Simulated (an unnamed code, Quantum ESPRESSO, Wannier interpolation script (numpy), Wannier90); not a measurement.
# Pt: Hall response at cheaper and tighter settings

Cheaper and tighter settings are run for Pt. Which results move, and what do they cost?

Method: PBE, plane waves, spinors with spin–orbit coupling; Wannier interpolation on the unnamed code's states.

This is a report of a sequence of runs, with most program output left out.

## 1. Set-up

Symmetry: Fm-3m, No. 225, cubic system. The conventional cell has a = 3.922 Å, b = 3.922 Å, c = 3.922 Å, α = 90.00°, β = 90.00°, γ = 90.00°. Pt has 12 Pt at 2.77 Å nearest.

As a file:

```cif
data_structure
_symmetry_space_group_name_H-M 'Fm-3m'
_symmetry_Int_Tables_number 225
_cell_length_a 3.9218
_cell_length_b 3.9218
_cell_length_c 3.9218
_cell_angle_alpha 90.000
_cell_angle_beta 90.000
_cell_angle_gamma 90.000
_cell_volume 60.32
loop_
_atom_site_label
_atom_site_type_symbol
_atom_site_symmetry_multiplicity
_atom_site_Wyckoff_symbol
_atom_site_fract_x
_atom_site_fract_y
_atom_site_fract_z
_atom_site_occupancy
Pt1 Pt 4 a 0.00000 0.00000 0.00000 1
```

The cell is taken from the Crystallography Open Database. 

## 2. SCF on spinors, the unnamed code

A spin Hall current needs spin–orbit coupling here, so the states are spinors from the start. The run fixes the density and the energy scale for the windows of the Wannier step. A path through the zone is solved too, as a test for the model.

Contents of input.yaml:

```yaml
crystal:
  lattice:
    - [0.0, 1.9609, 1.9609]
    - [1.9609, 0.0, 1.9609]
    - [1.9609, 1.9609, 0.0]
  atoms:
    - { symbol: Pt, position: [0.0, 0.0, 0.0] }
kpoints:
  mp_grid: { grid: [7, 7, 7] }
  band_path:
    path:
      - [0.0, 0.0, 0.0]
      - [0.5, 0.0, 0.5]
      - [0.625, 0.25, 0.625]
      - [0.375, 0.375, 0.75]
      - [0.0, 0.0, 0.0]
      - [0.5, 0.5, 0.5]
    npoints: 15
scf:
  occupations: { method: fermi_dirac, width: 0.05 }
  n_extra_bands: 10
  max_iter: 120
hamiltonian:
  xc: pbe
  pseudopotentials: { kind: nc_fr }
magnetization:
  noncollinear: true
  spin_orbit: true
basis:
  ecutwfc: 800.0
output:
  write_bands: true
  eigenvalues: true
checkpoint:
  write: ck
```

Started as:

```
> dft run input.yaml --threads 4 --pin off --max-ram 8192MiB --backend cpu --events-out ev --progress --plain --runs-dir out
```

It took 3.2 s on 4 threads of Arm Neoverse V1, shared host; peak memory 0.33 GiB; 12 s of CPU time.

This step gave:

```
Fermi energy : 23.75 eV
```

The run, held to time reversal, converged; its Fermi energy lies at 23.75 eV on this program's zero.

The cutoff lies under the one recommended for these potentials, to save time; total energies need not be converged at it.

## 3. Wannier functions

The dense sums are done on a tight-binding model made from this coarse mesh. The frozen window covers the Fermi energy, where the model has to be best; the outer window reaches high to give the trial orbitals states to project on.

Trial orbitals: Pt 6s, Pt 6p and Pt 5d (18 spinor functions). The windows are counted from the Fermi energy of the run before: outer to 40.8 eV above it, frozen to 2.0 eV.

input.yaml, the sections that differ from step 2:

```yaml
kpoints:
  mp_grid: { grid: [7, 7, 7] }
checkpoint:
  read: ck
  post_process_only: true
output:
  wannier:
    kmesh: [5, 5, 5]
    projections:
      - { species: Pt, l: s, shell: 6 }
      - { species: Pt, l: p, shell: 6 }
      - { species: Pt, l: d, shell: 5 }
    seedname: w
    disentanglement: { window: [13.24, 64.51], frozen_window: [13.24, 25.75] }
# crystal, scf, hamiltonian, magnetization, basis: as in step 2
```

Run time: 7.9 s. Hardware: 4 threads; peak memory 0.48 GiB; 27 s of CPU time.

The run wrote the overlaps, projections and energies for the next step.

## 4. Sums over the zone

The spin Berry curvature peaks sharply where spin–orbit coupling splits states near the Fermi energy, so the sum is repeated on finer meshes, and a temperature smooths the occupation step.

A script picks the subspace from the projections, lowers the spread by a short descent, and takes spin and orbital operators from the orthonormalised projections. Pairs of states closer than 0.02 eV are damped in the spin and orbital sums (the key broadening serves the optics alone). Meshes are rounded to multiples of the Wannier mesh, and the results are averaged over the point group, which imposes its zeros and equalities. The tops of the windows are set anew from the energies on the Wannier mesh. 

Contents of berry.in:

```
seed = w
model = projections
fermi_energy = 23.74529
temperature = 300
threads = 4
electrons = 10
meshes = 45 45 45  90 90 90  140 140 140
reduce_mesh = true
outer_window = 13.24 63.69
frozen_window = 13.24 25.75
subspace_iterations = 15
spread_steps = 150
start = atomic
broadening = 0.1
bands_file = bands.tsv
path = 0 0 0  0.5 0 0.5  0.625 0.25 0.625  0.375 0.375 0.75  0 0 0  0.5 0.5 0.5
check_window = 1.5
```

Started as:

```
> python berry.py berry.in
```

Wall time 34 s (4 threads); peak memory 0.2 GiB; 2.1 min of CPU time.

The model misses the run's bands near the Fermi energy by more than 50 meV r.m.s. or 400 meV, so its sums are not taken as properties.

Numbers from this step:

* least singular value of the projections: 0.05443
* miss along the path near the Fermi energy, r.m.s.: 0.03463 eV
* miss along the path near the Fermi energy, largest: 0.4003 eV

## 5. Self-consistent run, the unnamed code

The chain is run anew with the cutoff, the self-consistent mesh, the Wannier mesh and the top of the frozen window raised together, so their effects aren't told apart.

input.yaml, the sections that differ from step 3:

```yaml
kpoints:
  mp_grid: { grid: [9, 9, 9] }
  band_path:
    path:
      - [0.0, 0.0, 0.0]
      - [0.5, 0.0, 0.5]
      - [0.625, 0.25, 0.625]
      - [0.375, 0.375, 0.75]
      - [0.0, 0.0, 0.0]
      - [0.5, 0.5, 0.5]
    npoints: 15
basis:
  ecutwfc: 910.0
output:
  write_bands: true
  eigenvalues: true
checkpoint:
  write: ck
# crystal, scf, hamiltonian, magnetization: as in step 3
```

Started as:

```
> dft run input.yaml --threads 4 --pin off --max-ram 8192MiB --backend cpu --events-out ev --progress --plain --runs-dir out
```

It took 5.4 s on 4 threads; peak memory 0.39 GiB.

Numbers from this step:

- Fermi energy: 23.65 eV

The run, held to time reversal, converged; its Fermi energy lies at 23.65 eV on this program's zero.

Against the run before, the free energy moves by -245 meV an atom.

## 6. The Wannier set

The Wannier step is made anew for this run.

Trial orbitals: Pt 6s, Pt 6p and Pt 5d (18 spinor functions). The windows are counted from the Fermi energy of the run before: outer to 40.8 eV above it, frozen to 3.0 eV.

input.yaml, the sections that differ from step 5:

```yaml
kpoints:
  mp_grid: { grid: [9, 9, 9] }
checkpoint:
  read: ck
  post_process_only: true
output:
  wannier:
    kmesh: [6, 6, 6]
    projections:
      - { species: Pt, l: s, shell: 6 }
      - { species: Pt, l: p, shell: 6 }
      - { species: Pt, l: d, shell: 5 }
    seedname: w
    disentanglement:
      window: [13.22, 64.41]
      frozen_window: [13.22, 26.65]
      conv_tol: 1.0e-07
      mix: 0.5
    minimise: true
    conv_tol: 1.0e-05
    max_iter: 1500
    write_tb: true
# crystal, scf, hamiltonian, magnetization, basis: as in step 5
```

It took 19 s on 4 threads; peak memory 0.76 GiB; 65 s of CPU time.

Numbers from this step:

```
gauge-invariant spread                         : 14.51 Å²
total spread                                   : 18.27 Å²
line searches of the spread                    : 43
subspace iterations                            : 126
mean miss of frozen states between mesh points : 0.004963 eV
```

The run warns that some states missed the solver's threshold; the test on the path below shows whether that reached the model.

## 7. Sums over the zone

The script again builds its own model from the overlaps and sums it.

Contents of berry.in:

```
seed = w
model = projections
fermi_energy = 23.64741
temperature = 300
threads = 4
electrons = 10
meshes = 42 42 42  90 90 90  138 138 138
reduce_mesh = true
outer_window = 13.22 62.76
frozen_window = 13.22 26.65
subspace_iterations = 15
spread_steps = 150
start = atomic
l_leaves_out = 2  # p shells of the metals
broadening = 0.2
bands_file = bands.tsv
path = 0 0 0  0.5 0 0.5  0.625 0.25 0.625  0.375 0.375 0.75  0 0 0  0.5 0.5 0.5
check_window = 1.5
```

Started as:

```
> python berry.py berry.in
```

The job ended after 45 s (4 threads; peak memory 0.31 GiB; 2.5 min of CPU time).

Counting electrons on the dense mesh moves the Fermi energy by +24 meV from the typed one; the mesh and smearing of the self-consistent run and the miss of the model all enter. All sums of the script use the moved value.

The model follows the run's bands within 1.5 eV of the Fermi energy to 13 meV r.m.s. and 86 meV at worst, inside the 50 and 400 meV that were set as limits.

On the meshes from coarse to fine the spin Hall component z:xy at 300 K reads 2195, 2195 and 2196 (hbar/e) S/cm. The last step changes it by under 1 %, so at the Fermi energy the sum has settled for this model.

## 8. SCF on spinors, the unnamed code

input.yaml, the sections that differ from step 6:

```yaml
kpoints:
  mp_grid: { grid: [12, 12, 12] }
  band_path:
    path:
      - [0.0, 0.0, 0.0]
      - [0.5, 0.0, 0.5]
      - [0.625, 0.25, 0.625]
      - [0.375, 0.375, 0.75]
      - [0.0, 0.0, 0.0]
      - [0.5, 0.5, 0.5]
    npoints: 15
basis:
  ecutwfc: 1140.0
output:
  write_bands: true
  eigenvalues: true
checkpoint:
  write: ck
# crystal, scf, hamiltonian, magnetization: as in step 6
```

Started as:

```
> dft run input.yaml --threads 4 --pin off --max-ram 8192MiB --backend cpu --events-out ev --progress --plain --runs-dir out
```

The job ended after 9.8 s (4 threads; peak memory 0.49 GiB; 36 s of CPU time).

This step gave:

```
Fermi energy : 23.67 eV
```

The run, held to time reversal, converged; its Fermi energy lies at 23.67 eV on this program's zero.

Against the run before, the free energy moves by -41 meV an atom.

## 9. The Wannier set

Trial orbitals: Pt 6s, Pt 6p and Pt 5d (18 spinor functions). The windows are counted from the Fermi energy of the run before: outer to 40.8 eV above it, frozen to 4.0 eV.

input.yaml, the sections that differ from step 8:

```yaml
kpoints:
  mp_grid: { grid: [12, 12, 12] }
checkpoint:
  read: ck
  post_process_only: true
output:
  wannier:
    kmesh: [7, 7, 7]
    projections:
      - { species: Pt, l: s, shell: 6 }
      - { species: Pt, l: p, shell: 6 }
      - { species: Pt, l: d, shell: 5 }
    seedname: w
    disentanglement:
      window: [13.22, 64.43]
      frozen_window: [13.22, 27.67]
      conv_tol: 1.0e-07
      mix: 1.0
    minimise: true
    conv_tol: 1.0e-05
    max_iter: 1500
    write_tb: true
# crystal, scf, hamiltonian, magnetization, basis: as in step 8
```

Elapsed: 37 s, on 4 threads; peak memory 1.3 GiB; 2.1 min of CPU time.

Numbers from this step:

```yaml
gauge_invariant_spread: 14.71 Å²
total_spread: 18.48 Å²
line_searches_of_the_spread: 45
subspace_iterations: 87
mean_miss_of_frozen_states_between_mesh_points: 0.002888 eV
```

The run warns that some states missed the solver's threshold; the test on the path below shows whether that reached the model.

## 10. Interpolation on dense meshes

Contents of berry.in:

```
seed = w
model = projections
fermi_energy = 23.67041
temperature = 300
threads = 4
electrons = 10
meshes = 42 42 42  91 91 91  140 140 140
reduce_mesh = true
outer_window = 13.22 63.95
frozen_window = 13.22 27.67
subspace_iterations = 15
spread_steps = 150
start = atomic
broadening = 0.1
bands_file = bands.tsv
path = 0 0 0  0.5 0 0.5  0.625 0.25 0.625  0.375 0.375 0.75  0 0 0  0.5 0.5 0.5
check_window = 1.5
```

Started as:

```
> python berry.py berry.in
```

Wall time 53 s (4 threads); peak memory 0.45 GiB; 2.7 min of CPU time.

The model follows the run's bands within 1.5 eV of the Fermi energy to 14 meV r.m.s. and 104 meV at worst, inside the 50 and 400 meV that were set as limits.

On the meshes from coarse to fine the spin Hall component z:xy at 300 K reads 2182, 2183 and 2182 (hbar/e) S/cm. The last step changes it by under 1 %, so at the Fermi energy the sum has settled for this model.

## 11. Side by side

```
                                 run  spin Hall conductivity ((hbar/e) S/cm)  miss along the path near the Fermi energy, r.m.s. (eV)  core-minutes
    910 eV, SCF 9×9×9, Wannier 6×6×6                                    2196                                                  0.0128           4.6
1140 eV, SCF 12×12×12, Wannier 7×7×7                                    2182                                                  0.0141           6.7
```

The runs together, line z:xy. Spin Hall conductivity, z:xy against shift of the Fermi energy, zero at the neutral filling; values in (hbar/e) S/cm:

```
shift of the Fermi energy (eV)  910 eV, SCF 9×9×9, Wannier 6×6×6  1140 eV, SCF 12×12×12, Wannier 7×7×7
                         -1.50                              -421                                  -400
                         -1.40                              -228                                  -200
                         -1.30                              -104                                 -71.5
                         -1.20                              10.6                                  46.3
                         -1.10                               131                                   169
                         -1.00                               256                                   290
                         -0.90                               358                                   387
                         -0.80                               466                                   500
                         -0.65                               664                                   689
                         -0.55                               805                                   820
                         -0.45                               951                                   962
                         -0.35                              1140                                  1145
                         -0.25                              1438                                  1442
                         -0.15                              1813                                  1806
                         -0.05                              2116                                  2102
                          0.00                              2196                                  2182
                          0.05                              2218                                  2206
                          0.15                              2159                                  2153
                          0.25                              2036                                  2037
                          0.35                              1879                                  1886
                          0.45                              1702                                  1715
                          0.55                              1528                                  1547
                          0.65                              1364                                  1388
                          0.80                              1123                                  1170
                          0.90                               980                                  1020
                          1.00                               872                                   900
                          1.10                               791                                   814
                          1.20                               728                                   749
                          1.30                               675                                   692
                          1.40                               629                                   645
                          1.50                               589                                   602
```

## 12. What came out

```json
{
  "spin Hall conductivity z:xy, 910 eV, SCF 9×9×9, Wannier 6×6×6": "2196 (hbar/e) S/cm",
  "spin Hall conductivity z:xy, 1140 eV, SCF 12×12×12, Wannier 7×7×7": "2182 (hbar/e) S/cm"
}
```

**Reading.** Runs whose values don't stand are left out. From the first to the last of the runs compared the spin Hall conductivity goes from 2196 to 2182 (hbar/e) S/cm, at 1.4 times the cost; the last two runs agree within 1 %. The key l_leaves_out is set in some of the runs alone, so the orbital Hall values in their logs rest on different operators. Even the last cutoff lies under the one recommended for the potentials. Only the intrinsic part is computed; wherever there are carriers, scattering adds side-jump and skew parts of either sign.

[Logs and program files are shortened in this print: banners, set-up blocks, solver, clock and traceback lines can be left out without a mark of their own.]

[Logs are printed without paths, hosts, clocks, repeated set-up lines and the standing remarks that a program may print on its own settings, such as how far it seeks lower states.]

[Hosts, paths, dates, database ids (printed as entryN), source tags and the programs' standing remarks are cut or masked in the printed files.]

[Where a cell is said to come from a database of computed structures, the database is the Materials Project.]

[Lattice constants of own cells that a recipe calls measured were typed without a cited source.]

[This study's Quantum ESPRESSO runs used version 7.5.]
